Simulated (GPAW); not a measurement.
# Dielectric function and optical constants of HfS2

Wanted: where HfS2 starts to absorb, how strongly, and its refractive index.

Method: DFT, PBE, plane-wave PAW (GPAW data sets), scalar-relativistic, RPA, optical limit, in GPAW 26.7.0.

### Step 1. Set-up

Symmetry: P-3m1, No. 164, trigonal system. The conventional cell has a = 3.640 Å, b = 3.640 Å, c = 6.056 Å, α = 90.00°, β = 90.00°, γ = 120.00°. Nearest to Hf lie 6 S at 2.54 Å. S has 3 Hf at 2.54 Å nearest. Farther neighbours and most contacts between anions are not listed.

### Step 2. Ground state

First the ground state: is it a metal or has it a gap?

This step: DFT, PBE, plane-wave PAW (GPAW data sets), scalar-relativistic, ground state (GPAW 26.7.0).

gs.py reads:

```python
from ase import Atoms
from ase.dft.bandgap import bandgap
from gpaw import GPAW, PW, FermiDirac

atoms = Atoms(['Hf', 'S', 'S'],
              cell=[[3.639664180000, 0.000000000000, 0.000000000000],
                    [-1.819832090000, 3.152041641100, 0.000000000000],
                    [0.000000000000, 0.000000000000, 6.055562470000]],
              scaled_positions=[[0.000000000000, 0.000000000000, 0.000000000000],
                                [0.333333333300, 0.666666666700, 0.236047950000],
                                [0.666666666700, 0.333333333300, 0.763952050000]],
              pbc=[True, True, True])
atoms.calc = GPAW(mode=PW(500), xc='PBE', kpts={'size': (9, 9, 4), 'gamma': True},
                  occupations=FermiDirac(0.05), maxiter=150, txt='gs.txt')
print('energy (eV)', atoms.get_potential_energy())
print('Fermi level (eV)', atoms.calc.get_fermi_level())
print('valence electrons', atoms.calc.get_number_of_electrons())
print('gap (eV)', bandgap(atoms.calc, output=None)[0])
print('direct gap (eV)', bandgap(atoms.calc, direct=True, output=None)[0])
atoms.calc.write('gs.gpw')
```

Started as:

```bash
$ OMP_NUM_THREADS=1 python gs.py
```

Numbers of over 12 decimals in the logs are rounded to 6 here.

The program printed:

```text
__  _  _
 | _ |_)|_||  |
 |__||  | ||/\| - 26.7.0

Versions:
  Python: 3.12.14
  ASE:    3.29.0
  Numpy:  2.5.5
  Scipy:  1.18.1
  Libxc:  7.0.0

Input parameters:
  mode=PW(ecut=500.0),
  kpts=MonkhorstPack(size=(9, 9, 4), gamma=True),
  maxiter=150,
  occupations=Occupations(name='fermi-dirac', width=0.05, fixmagmom=False),
  xc=XC(name='PBE')

Diagonalizing LCAO Hamiltonian
Converting LCAO to pw mode

            S

        S

       Hf

Atoms  # Å, Bohr magnetons
|   | symbol |         x |        y |        z |    initial magnetic moments |
| 0 |     Hf |  0.000000 | 0.000000 | 0.000000 | ( 0.0000,  0.0000,  0.0000) |
| 1 |      S | -0.000000 | 2.101361 | 1.429403 | ( 0.0000,  0.0000,  0.0000) |
| 2 |      S |  1.819832 | 1.050681 | 4.626159 | ( 0.0000,  0.0000,  0.0000) |

Unit cell  # Å
| periodic |         x |        y |        z |  lengths |     angles |
|      yes |  3.639664 | 0.000000 | 0.000000 | 3.639664 |  90.000000 |
|      yes | -1.819832 | 3.152042 | 0.000000 | 3.639664 |  90.000000 |
|      yes |  0.000000 | 0.000000 | 6.055562 | 6.055562 | 120.000000 |

Number of symmetries: 12
Symmetry operations  # r_c * U_cc + t_c -> r_c
|    | kind |            matrix            |
|  0 |  σ   |  1, 1, 0,  0,-1, 0,  0, 0, 1 |
|  1 |  S6  |  1, 1, 0, -1, 0, 0,  0, 0,-1 |
|  2 |  E   |  1, 0, 0,  0, 1, 0,  0, 0, 1 |
|  3 |  C2  |  1, 0, 0, -1,-1, 0,  0, 0,-1 |
|  4 |  C2  |  0, 1, 0,  1, 0, 0,  0, 0,-1 |
|  5 |  C3  |  0, 1, 0, -1,-1, 0,  0, 0, 1 |
|  6 |  S6  |  0,-1, 0,  1, 1, 0,  0, 0,-1 |
|  7 |  σ   |  0,-1, 0, -1, 0, 0,  0, 0, 1 |
|  8 |  σ   | -1, 0, 0,  1, 1, 0,  0, 0, 1 |
|  9 |  i   | -1, 0, 0,  0,-1, 0,  0, 0,-1 |
| 10 |  C3  | -1,-1, 0,  1, 0, 0,  0, 0, 1 |
| 11 |  C2  | -1,-1, 0,  0, 1, 0,  0, 0,-1 |

BZ-sampling:
  Number of BZ points: 324
  Number of IBZ points: 43

  Monkhorst-Pack size: [9, 9, 4]
  Monkhorst-Pack shift: [0.0, 0.0, 0.125]

K-points  # in reciprocal-cell coordinates
|     |                                coordinates |     weight |
|   0 | (  0.00000000,   0.00000000,   0.00000000) | 0.00308642 |
|   1 | (  0.00000000,   0.00000000,   0.25000000) | 0.00617284 |
|   2 | (  0.00000000,   0.00000000,   0.50000000) | 0.00308642 |
|   3 | (  0.11111111,   0.00000000,  -0.25000000) | 0.01851852 |
|   4 | (  0.11111111,   0.00000000,   0.00000000) | 0.01851852 |
|   5 | (  0.11111111,   0.00000000,   0.25000000) | 0.01851852 |
|   6 | (  0.11111111,   0.00000000,   0.50000000) | 0.01851852 |
|   7 | (  0.22222222,  -0.11111111,   0.00000000) | 0.01851852 |
|   8 | (  0.22222222,  -0.11111111,   0.25000000) | 0.03703704 |
|   9 | (  0.22222222,  -0.11111111,   0.50000000) | 0.01851852 |
| ... |                                            |            |
|  42 | (  0.44444444,   0.44444444,   0.50000000) | 0.01851852 |

Plane wave coefficients: 1798
Cutoff: 500.0 eV

Spin-components: 1 (collinear spins)
Bands:           19
Projectors:      16
Spin-degeneracy: 2
Datatype:        complex128

Parallelization:
  kpt:    1
  domain: 1
  band:   1

Density:
  Valence electrons: 24.0
  Components: 1
  Grid points: [20 20 32]
  Charge: 0.0  # |e|

Potential:
  Grid points: [20 20 32]

species:
  Hf:
    name:    Hafnium
    id:
    Z:       72.0
    valence: 12
    core:    60
    charge:  0.0  # [|e|]
    compensation charges:
      type: gauss
      rc: 0.41  # [Å]
      lmax: 2
    cutoffs:
      filter: 2.36  # [Å]
      core: 4.02  # [Å]
    projectors
    | kind |    occ | energy [eV] | rcut [Å] |
    |   5s |  2.000 |     -66.831 |    1.397 |
    |   6s |  2.000 |      -5.097 |    1.397 |
    |   5p |  6.000 |     -35.599 |    1.307 |
    |   6p |  0.000 |      -1.401 |    1.307 |
    |   5d |  2.000 |      -2.699 |    1.334 |
    |    d |        |      24.513 |    1.334 |

    Using partial waves for Hf as LCAO basis

  S:
    name:    Sulfur
    id:
    Z:       16.0
    valence: 6
    core:    10
    charge:  0.0  # [|e|]
    compensation charges:
      type: gauss
      rc: 0.24  # [Å]
      lmax: 2
    cutoffs:
      filter: 1.77  # [Å]
      core: 1.66  # [Å]
    projectors
    | kind |    occ | energy [eV] | rcut [Å] |
    |   3s |  2.000 |     -17.254 |    0.974 |
    |   3p |  4.000 |      -7.008 |    0.979 |
    |    s |        |       9.957 |    0.974 |
    |    p |        |      20.203 |    0.979 |
    |    d |        |       0.000 |    0.900 |

    Using partial waves for S as LCAO basis

Reference energy: -431601.355070  # eV

eigensolver:
  PPCG
  Converge bands: occupied
  niter=2

density mixing:
  MSR1-Mixer
  Pratt-step length: 0.05
  Maximum mixing coefficient: 0.75
  Old densities: 10
  SVD Regularization: 0.005
  Good broyden scale: 1.0
  Trust region scale: 1.0
  Backstep threshold: 4.0
  History deletion threshold: 6.0
  Fourier metric: weight=20.0, sigma=0.015

occupation numbers:
  Fermi-Dirac:
    width: 0.0500  # eV

poisson solver:
  ecut: 4000.0  # eV

xc functional:
  name: PBE with 2 nearest neighbor stencil

convergence criteria:
- Maximum [total energy] change in last 3 cyles: 0.0005 eV / valence electron
- Maximum integral of absolute [dens]ity change: 0.0001 electrons / valence electron
- Maximum integral of absolute [eigenst]ate change: 4e-08 eV^2 / valence electron
maximum number of iterations: 150

SCF iterations
|iter     |      energy | eigst |  dens |
|iter:   1||  -21.230589 | -0.04 |       |
|iter:   2||  -21.046124 | -1.73 | -1.01 |
|iter:   3||  -20.419000 | -1.06 | -1.06 |
|iter:   4||  -20.419025 | -2.25 | -1.57 |
|iter:   5||  -20.418083c| -3.04 | -1.84 |
|iter:   6||  -20.417276c| -3.45 | -2.09 |
|iter:   7||  -20.417293c| -5.13 | -3.30 |
|iter:   8||  -20.417295c| -6.37 | -3.70 |
|iter:   9||  -20.417295c| -7.73c| -4.61c|

Converged in 9 steps
SCF loop duration: 17.036 s (1.893 s/step)
Energy contributions relative to reference atoms: (reference = -431601.355070)

Energy contributions:
  Kinetic:          22.202348
  Coulomb:         -24.545211
  Zero:             -0.269622
  External:          0.000000
  Xc:              -17.804810
  Entropy:          -0.000000
  Spinorbit:         0.000000
  ----------------------------
  Free energy:     -20.417296
  Extrapolated:    -20.417295

dipole moment: (-6.613657, -11.455190, -22.007202)  # |e|*Ang

Fermi level: 5.424
Eigenvalues  # (at kpt = [0.000, 0.000, 0.000])
| band index |      eig [eV] | occ [0-2] |
|          0 |       -57.052 |     2.000 |
|        ... |               |           |
|          4 |        -8.171 |     2.000 |
|          5 |        -6.528 |     2.000 |
|          6 |         0.288 |     2.000 |
|          7 |         2.073 |     2.000 |
|          8 |         2.073 |     2.000 |
|          9 |         4.753 |     2.000 |
|         10 |         4.776 |     2.000 |
|         11 |         4.776 |     2.000 |
|         12 |         6.838 |     0.000 |
|         13 |         6.838 |     0.000 |
|         14 |         7.524 |     0.000 |
|         15 |        10.360 |     0.000 |
|         16 |        10.393 |     0.000 |
|         17 |        10.393 |     0.000 |
|         18 |        10.717 |     0.000 |

Gap: 1.216 eV
Transition (v -> c):
  (s=0, k=4, n=11, [0.11, 0.00, 0.00]) -> (s=0, k=35, n=12, [0.44, 0.00, 0.50])
Direct/indirect transitions are different
Direct gap: 1.990 eV
Transition at: (s=0, k=18, n=11, [0.33, 0.00, -0.25])

--- standard output ---
energy (eV) -20.417295
Fermi level (eV) 5.423572
valence electrons 24.0
gap (eV) 1.216300
direct gap (eV) 1.989924
```

It took 19 s on 1 thread of Arm Neoverse V1, shared host; peak memory 0.17 GiB.

This step gave:

| Quantity | Value |
| --- | --- |
| energy | -20.42 eV |
| Fermi energy | 5.424 eV |
| gap on the k-mesh | 1.216 eV |
| direct gap on the mesh | 1.990 eV |
| electrons | 24 |

There is a gap, 1.22 eV on this mesh (points off the mesh can give less), so no carriers' term is needed.

### Step 3. Bands for the response

At the fixed density, many empty bands are solved on the mesh of the response, since the spectrum sums over them.

This step: DFT, PBE, plane-wave PAW (GPAW data sets), scalar-relativistic, bands at fixed density (GPAW 26.7.0).

nscf.py reads:

```python
from ase.dft.bandgap import bandgap
from gpaw import GPAW, FermiDirac

calc = GPAW('gs.gpw').fixed_density(kpts={'size': (12, 12, 5), 'gamma': True}, nbands=51, convergence={'bands': 45},
                                    occupations=FermiDirac(0.001), txt='nscf.txt')
print('gap (eV)', bandgap(calc, output=None)[0])
print('direct gap (eV)', bandgap(calc, direct=True, output=None)[0])
print('top band over the Fermi level (eV)', min(calc.get_eigenvalues(kpt=k)[44] for k in range(len(calc.get_ibz_k_points()))) - calc.get_fermi_level())
calc.write('full.gpw', mode='all')
```

Started as:

```bash
$ OMP_NUM_THREADS=1 python nscf.py
```

The program printed:

```text
Diagonalizing LCAO Hamiltonian
Converting LCAO to pw mode
convergence criteria:
- Maximum integral of absolute [eigenst]ate change: 4e-08 eV^2 / valence electron
maximum number of iterations: 150

SCF iterations
|iter     |      energy | eigst |  dens |
|iter:   1||             | +3.53 |       |
|iter:   2||             | +2.24 |       |
|iter:   3||             | +1.28 |       |
|iter:   4||             | +0.14 |       |
|iter:   5||             | -0.77 |       |
|iter:   6||             | -1.79 |       |
|iter:   7||             | -2.64 |       |
|iter:   8||             | -3.61 |       |
|iter:   9||             | -4.40 |       |
|iter:  10||             | -5.29 |       |
|iter:  11||             | -6.01 |       |
|iter:  12||             | -6.75 |       |
|iter:  13||             | -7.26 |       |
|iter:  14||             | -7.78c|       |
SCF steps: 14
  __  _  _
 | _ |_)|_||  |
 |__||  | ||/\| - 26.7.0

Versions:
  Python: 3.12.14
  ASE:    3.29.0
  Numpy:  2.5.5
  Scipy:  1.18.1
  Libxc:  7.0.0

Input parameters:
  mode=PW(ecut=500.0),
  convergence={'bands': 45},
  gpts=array([20, 20, 32]),
  kpts=MonkhorstPack(size=(12, 12, 5), gamma=True),
  maxiter=150,
  nbands=51,
  occupations=Occupations(name='fermi-dirac', width=0.001, fixmagmom=False),
  parallel={},
  xc=XC(name='PBE')

--- standard output ---
gap (eV) 1.219584
direct gap (eV) 1.924790
top band over the Fermi level (eV) 26.633449
```

The job ended after 2.1 min (1 thread; peak memory 0.3 GiB).

Numbers from this step:

- gap on the k-mesh: 1.220 eV
- direct gap on the mesh: 1.925 eV

### Step 4. Dielectric function, RPA

Transitions between filled and empty bands, summed over the zone, give the optical response, so mesh, band count and broadening shape it.

The induced potential is part of this response.

This step: DFT, PBE, plane-wave PAW (GPAW data sets), scalar-relativistic, RPA, optical limit (GPAW 26.7.0).

df.py reads:

```python
from gpaw.response.df import DielectricFunction

df = DielectricFunction('full.gpw', frequencies={'type': 'nonlinear', 'domega0': 0.03, 'omega2': 8},
                        ecut=50,
                        eta=0.15,
                        nbands=45,
                        txt='df.txt')
for direction in ['x', 'z']:
    df.get_dielectric_function(xc='RPA', direction=direction, filename=f'df_{direction}.csv')
```

Started as:

```bash
$ OMP_NUM_THREADS=1 python df.py
```

The program printed:

```text
Using integrator: PointIntegrator
NonLinearFrequencyDescriptor(from 0.000 to 92.916 eV, 534 points)
Nonperiodic BCs:  [False False False]
Using integrator: PointIntegrator
NonLinearFrequencyDescriptor(from 0.000 to 92.916 eV, 534 points)
Nonperiodic BCs:  [False False False]

Calculating chi0 body with:
    Ground state adapter containing:
    Number of spins: 1
    Number of kpoints: 720
    Number of irreducible kpoints: 81
    Number of completely occupied states: 12
    Number of partially occupied states: 12

    Linear response parametrization:
    q_c: [0.0, 0.0, 0.0]
    Number of frequency points: 534
    Planewave cutoff: 50.0
    Number of bands: 45
    Number of planewaves: 55
    Broadening (eta): 0.15

Integrating chi0 body.

Symmetries of q_c:
    Direct symmetries (Uq -> q): 12
    Indirect symmetries (TUq -> q): 0
In total 12 allowed symmetries.

81 groups of equivalent kpoints. 88.75% reduction.

Integral kind: spectral function

Calculating chi0 optical extensions with:
    Ground state adapter containing:
    Number of spins: 1
    Number of kpoints: 720
    Number of irreducible kpoints: 81
    Number of completely occupied states: 12
    Number of partially occupied states: 12

    Linear response parametrization:
    Number of frequency points: 534
    Planewave cutoff: 50.0
    Number of bands: 45
    Number of planewaves: 55
    Broadening (eta): 0.15
Integrating chi0 head and wings.

Symmetries of q_c:
    Direct symmetries (Uq -> q): 12
    Indirect symmetries (TUq -> q): 0
In total 12 allowed symmetries.

81 groups of equivalent kpoints. 88.75% reduction.

Integral kind: spectral function wings
```

Wall time 18 s (1 thread); peak memory 0.31 GiB.

This step gave:

| Item | Value |
| --- | --- |
| electronic dielectric constant ε∞, mean over x, y and z (by symmetry where fewer were run) | 7.055 |
| main peak of Im epsilon, first axis | 2.590 eV |

Values under the direct gap are tails of Lorentzian lines. The Im ε by photon energy; read off at these points:

| photon energy (eV) | E ∥ x | E ∥ z |
| --- | --- | --- |
| 0.000 | 0 | 0 |
| 0.250 | 0.0485 | 0.00926 |
| 0.500 | 0.102 | 0.0194 |
| 0.750 | 0.168 | 0.0317 |
| 1.000 | 0.257 | 0.0483 |
| 1.250 | 0.394 | 0.0739 |
| 1.500 | 0.640 | 0.123 |
| 1.750 | 1.22 | 0.261 |
| 2.000 | 3.20 | 0.712 |
| 2.250 | 7.39 | 1.30 |
| 2.500 | 12.6 | 1.39 |
| 2.585 | 13.6 | 1.25 |
| 2.750 | 11.0 | 1.15 |
| 3.000 | 9.76 | 1.29 |
| 3.250 | 9.31 | 1.40 |
| 3.500 | 4.43 | 0.956 |
| 3.750 | 3.11 | 1.19 |
| 4.000 | 3.28 | 1.36 |
| 4.250 | 3.16 | 1.01 |
| 4.500 | 3.64 | 0.893 |
| 4.750 | 4.10 | 1.05 |
| 5.000 | 4.26 | 1.20 |
| 5.250 | 5.56 | 1.57 |
| 5.500 | 6.84 | 1.70 |
| 5.750 | 6.97 | 1.80 |
| 6.000 | 7.19 | 1.85 |
| 6.250 | 7.99 | 1.65 |
| 6.334 | 8.05 | 1.67 |
| 6.500 | 7.75 | 1.73 |
| 6.750 | 6.80 | 2.02 |
| 7.000 | 6.93 | 2.07 |
| 7.250 | 6.07 | 2.28 |
| 7.500 | 5.19 | 2.73 |
| 7.750 | 4.55 | 3.40 |
| 8.000 | 4.24 | 3.51 |
| 8.250 | 4.19 | 3.71 |
| 8.500 | 3.99 | 3.70 |
| 8.750 | 3.86 | 3.70 |
| 9.000 | 3.49 | 3.80 |
| 9.250 | 3.20 | 4.09 |
| 9.500 | 3.29 | 4.41 |
| 9.750 | 3.22 | 5.20 |
| 9.888 | 3.19 | 5.50 |
| 10.000 | 3.08 | 5.13 |
| 10.250 | 2.74 | 4.39 |
| 10.500 | 2.24 | 4.14 |
| 10.750 | 1.99 | 4.39 |
| 11.000 | 1.52 | 3.81 |
| 11.250 | 1.33 | 3.49 |
| 11.500 | 1.19 | 2.86 |
| 11.750 | 1.22 | 2.55 |
| 12.000 | 1.24 | 2.06 |
| 12.250 | 1.19 | 1.79 |
| 12.500 | 1.29 | 1.66 |
| 12.750 | 1.22 | 1.72 |
| 13.000 | 1.30 | 1.70 |
| 13.250 | 1.36 | 1.66 |
| 13.500 | 1.39 | 1.66 |
| 13.750 | 1.35 | 1.96 |

Table of Re ε by photon energy:

| photon energy (eV) | E ∥ x | E ∥ z |
| --- | --- | --- |
| 0.0 | 8.58 | 4.01 |
| 0.5 | 8.74 | 4.04 |
| 1.0 | 9.30 | 4.14 |
| 1.5 | 10.6 | 4.39 |
| 2.0 | 13.9 | 4.86 |
| 2.5 | 11.3 | 4.00 |
| 3.0 | 4.40 | 4.02 |
| 3.5 | 0.378 | 3.70 |
| 4.0 | 3.56 | 3.67 |
| 4.5 | 5.06 | 3.80 |
| 5.0 | 5.63 | 4.11 |
| 5.5 | 5.06 | 3.96 |
| 6.0 | 3.72 | 3.64 |
| 6.5 | 1.15 | 4.03 |
| 7.0 | 0.0514 | 4.08 |
| 7.5 | -0.829 | 4.37 |
| 8.0 | -0.431 | 3.79 |
| 8.5 | -0.572 | 3.18 |
| 9.0 | -0.889 | 3.10 |
| 9.5 | -0.689 | 2.89 |
| 10.0 | -1.10 | 0.939 |
| 10.5 | -1.30 | 0.654 |
| 11.0 | -1.18 | -0.319 |
| 11.5 | -0.569 | -0.595 |
| 12.0 | -0.249 | -0.484 |
| 12.5 | -0.0709 | 0.0491 |
| 13.0 | 0.0659 | 0.285 |
| 13.5 | 0.0378 | 0.588 |

The loss function −Im 1/ε at q → 0 has structure finer than the step of the table below, so its rows give means over 0.5 eV, whole bins alone (the curve runs from 0 to 14.0 eV). Peaks (eV: height): E ∥ x 3.59: 0.249, 12.26: 0.832; E ∥ z 12.50: 0.602.

Values under the direct gap are tails of Lorentzian lines. The loss function −Im 1/ε at q → 0 by energy loss; means over each step:

| energy loss (eV) | E ∥ x | E ∥ z |
| --- | --- | --- |
| 0.5 | 0.00135 | 0.00121 |
| 1.0 | 0.00301 | 0.00288 |
| 1.5 | 0.00584 | 0.00691 |
| 2.0 | 0.0163 | 0.0308 |
| 2.5 | 0.0476 | 0.0702 |
| 3.0 | 0.0884 | 0.0778 |
| 3.5 | 0.195 | 0.0748 |
| 4.0 | 0.146 | 0.0835 |
| 4.5 | 0.101 | 0.0622 |
| 5.0 | 0.0901 | 0.0666 |
| 5.5 | 0.0957 | 0.0894 |
| 6.0 | 0.111 | 0.103 |
| 6.5 | 0.128 | 0.0924 |
| 7.0 | 0.147 | 0.0977 |
| 7.5 | 0.187 | 0.102 |
| 8.0 | 0.228 | 0.131 |
| 8.5 | 0.243 | 0.154 |
| 9.0 | 0.272 | 0.160 |
| 9.5 | 0.293 | 0.159 |
| 10.0 | 0.287 | 0.189 |
| 10.5 | 0.327 | 0.231 |
| 11.0 | 0.426 | 0.255 |
| 11.5 | 0.666 | 0.328 |
| 12.0 | 0.786 | 0.458 |
| 12.5 | 0.801 | 0.585 |
| 13.0 | 0.771 | 0.572 |
| 13.5 | 0.724 | 0.529 |

Table of refractive index n and extinction k by photon energy:

| photon energy (eV) | n, E ∥ x | k, E ∥ x | n, E ∥ z | k, E ∥ z |
| --- | --- | --- | --- | --- |
| 0 | 2.93 | 0 | 2.00 | 0 |
| 1 | 3.05 | 0.0421 | 2.04 | 0.0119 |
| 2 | 3.75 | 0.426 | 2.21 | 0.161 |
| 3 | 2.75 | 1.78 | 2.03 | 0.318 |
| 4 | 2.05 | 0.801 | 1.95 | 0.348 |
| 5 | 2.52 | 0.846 | 2.05 | 0.293 |
| 6 | 2.43 | 1.48 | 1.97 | 0.471 |
| 7 | 1.87 | 1.85 | 2.08 | 0.498 |
| 8 | 1.38 | 1.53 | 2.12 | 0.829 |
| 9 | 1.16 | 1.50 | 2.00 | 0.950 |
| 10 | 1.04 | 1.48 | 1.75 | 1.46 |
| 11 | 0.611 | 1.24 | 1.32 | 1.44 |
| 12 | 0.712 | 0.869 | 0.903 | 1.14 |
| 13 | 0.825 | 0.784 | 1.00 | 0.849 |

Values under the direct gap are tails of Lorentzian lines. Table of Im ε, E ∥ x by photon energy; read off at these points:

| photon energy (eV) | without local fields | with local fields |
| --- | --- | --- |
| 0.00 | 0 | 0 |
| 0.50 | 0.121 | 0.102 |
| 1.00 | 0.307 | 0.257 |
| 1.50 | 0.779 | 0.640 |
| 2.00 | 4.09 | 3.20 |
| 2.50 | 15.5 | 12.6 |
| 2.59 | 15.9 | 13.6 |
| 3.00 | 10.9 | 9.76 |
| 3.50 | 4.24 | 4.43 |
| 4.00 | 3.50 | 3.28 |
| 4.50 | 4.01 | 3.64 |
| 5.00 | 4.96 | 4.26 |
| 5.50 | 8.06 | 6.84 |
| 6.00 | 8.18 | 7.19 |
| 6.23 | 8.83 | 7.97 |
| 6.33 | 8.72 | 8.04 |
| 6.50 | 8.14 | 7.75 |
| 7.00 | 7.08 | 6.93 |
| 7.50 | 5.15 | 5.19 |
| 8.00 | 4.40 | 4.24 |
| 8.50 | 4.25 | 3.99 |
| 9.00 | 3.73 | 3.49 |
| 9.50 | 3.71 | 3.29 |
| 10.00 | 3.52 | 3.08 |
| 10.50 | 2.66 | 2.24 |
| 11.00 | 1.94 | 1.52 |
| 11.50 | 1.79 | 1.19 |
| 12.00 | 2.00 | 1.24 |
| 12.50 | 2.04 | 1.29 |
| 13.00 | 2.02 | 1.30 |
| 13.50 | 1.91 | 1.39 |

From ε follow the optical constants at some laser and lamp lines:

| wavelength (nm) | n x | k x | R (%) x | 1/α x | n z | k z | R (%) z | 1/α z |
| --- | --- | --- | --- | --- | --- | --- | --- | --- |
| 1064 | 3.10 | 0.055 | 26.3 | 1.5 µm | 2.05 | 0.016 | 11.9 | 5.4 µm |
| 800 | 3.29 | 0.108 | 28.6 | 587 nm | 2.11 | 0.033 | 12.7 | 1.9 µm |
| 532 | 3.94 | 1.189 | 39.0 | 36 nm | 2.14 | 0.336 | 14.2 | 126 nm |
| 450 | 2.83 | 1.915 | 38.3 | 19 nm | 2.02 | 0.285 | 12.3 | 126 nm |
| 405 | 2.70 | 1.857 | 37.0 | 17 nm | 2.03 | 0.344 | 12.7 | 94 nm |
| 308 | 2.06 | 0.803 | 17.7 | 31 nm | 1.93 | 0.352 | 11.4 | 70 nm |
| 193 | 2.20 | 1.808 | 34.9 | 8.5 nm | 2.03 | 0.417 | 13.2 | 37 nm |

Below the direct gap, k and the depth come from the tails of the Lorentzian lines, not from transitions.

Rows near the edge hang on the gap, which this functional as a rule makes too small, and phonon-assisted absorption is left out.

### Step 5. Outcome

| Item | Value |
| --- | --- |
| electronic dielectric constant ε∞, mean over x, y and z (by symmetry where fewer were run) (RPA) | 7.06 |
| main peak of Im epsilon, first axis | 2.59 eV |

What this shows: At this level (PBE, RPA) HfS2 has a mean ε∞ = 7.06 and n = 3.00 at 1550 nm (E ∥ x), and Im ε peaks at 2.6 eV (E ∥ x). On the mesh the gap is 1.22 eV and the least direct gap 1.92 eV, so on this mesh the band edges lie at different points. Local fields change the static value along x from 9.53 to 8.58 (-10 %). Distinct maxima of Im ε, read by a parabola through the highest points, lie at 2.59 eV (14), 3.12 eV (10) and 6.34 eV (8.0) for E ∥ x. The static values by axis are 8.58 (x), 4.01 (z). Excitons and phonon-assisted transitions are missing; PBE gaps are as a rule too small, which pulls the onset down and ε∞ up. Spin-orbit coupling is left out although heavy atoms are present. The sum runs over mesh points, so small or evenly spaced maxima can still be ripples of the mesh. In this version of GPAW the matrix elements of the optical limit are incomplete, which can lower ε − 1 by up to a tenth where first-row anions or d states rule, and shift it by more in d metals.

[Machine, clock and banner lines and Python warnings are left out of the logs.]

[Logs are printed without paths, hosts, clocks, repeated set-up lines and the standing remarks that a program may print on its own settings, such as how far it seeks lower states.]

[Hosts, paths, dates, database ids (printed as entryN), source tags and the programs' standing remarks are cut or masked in the printed files.]
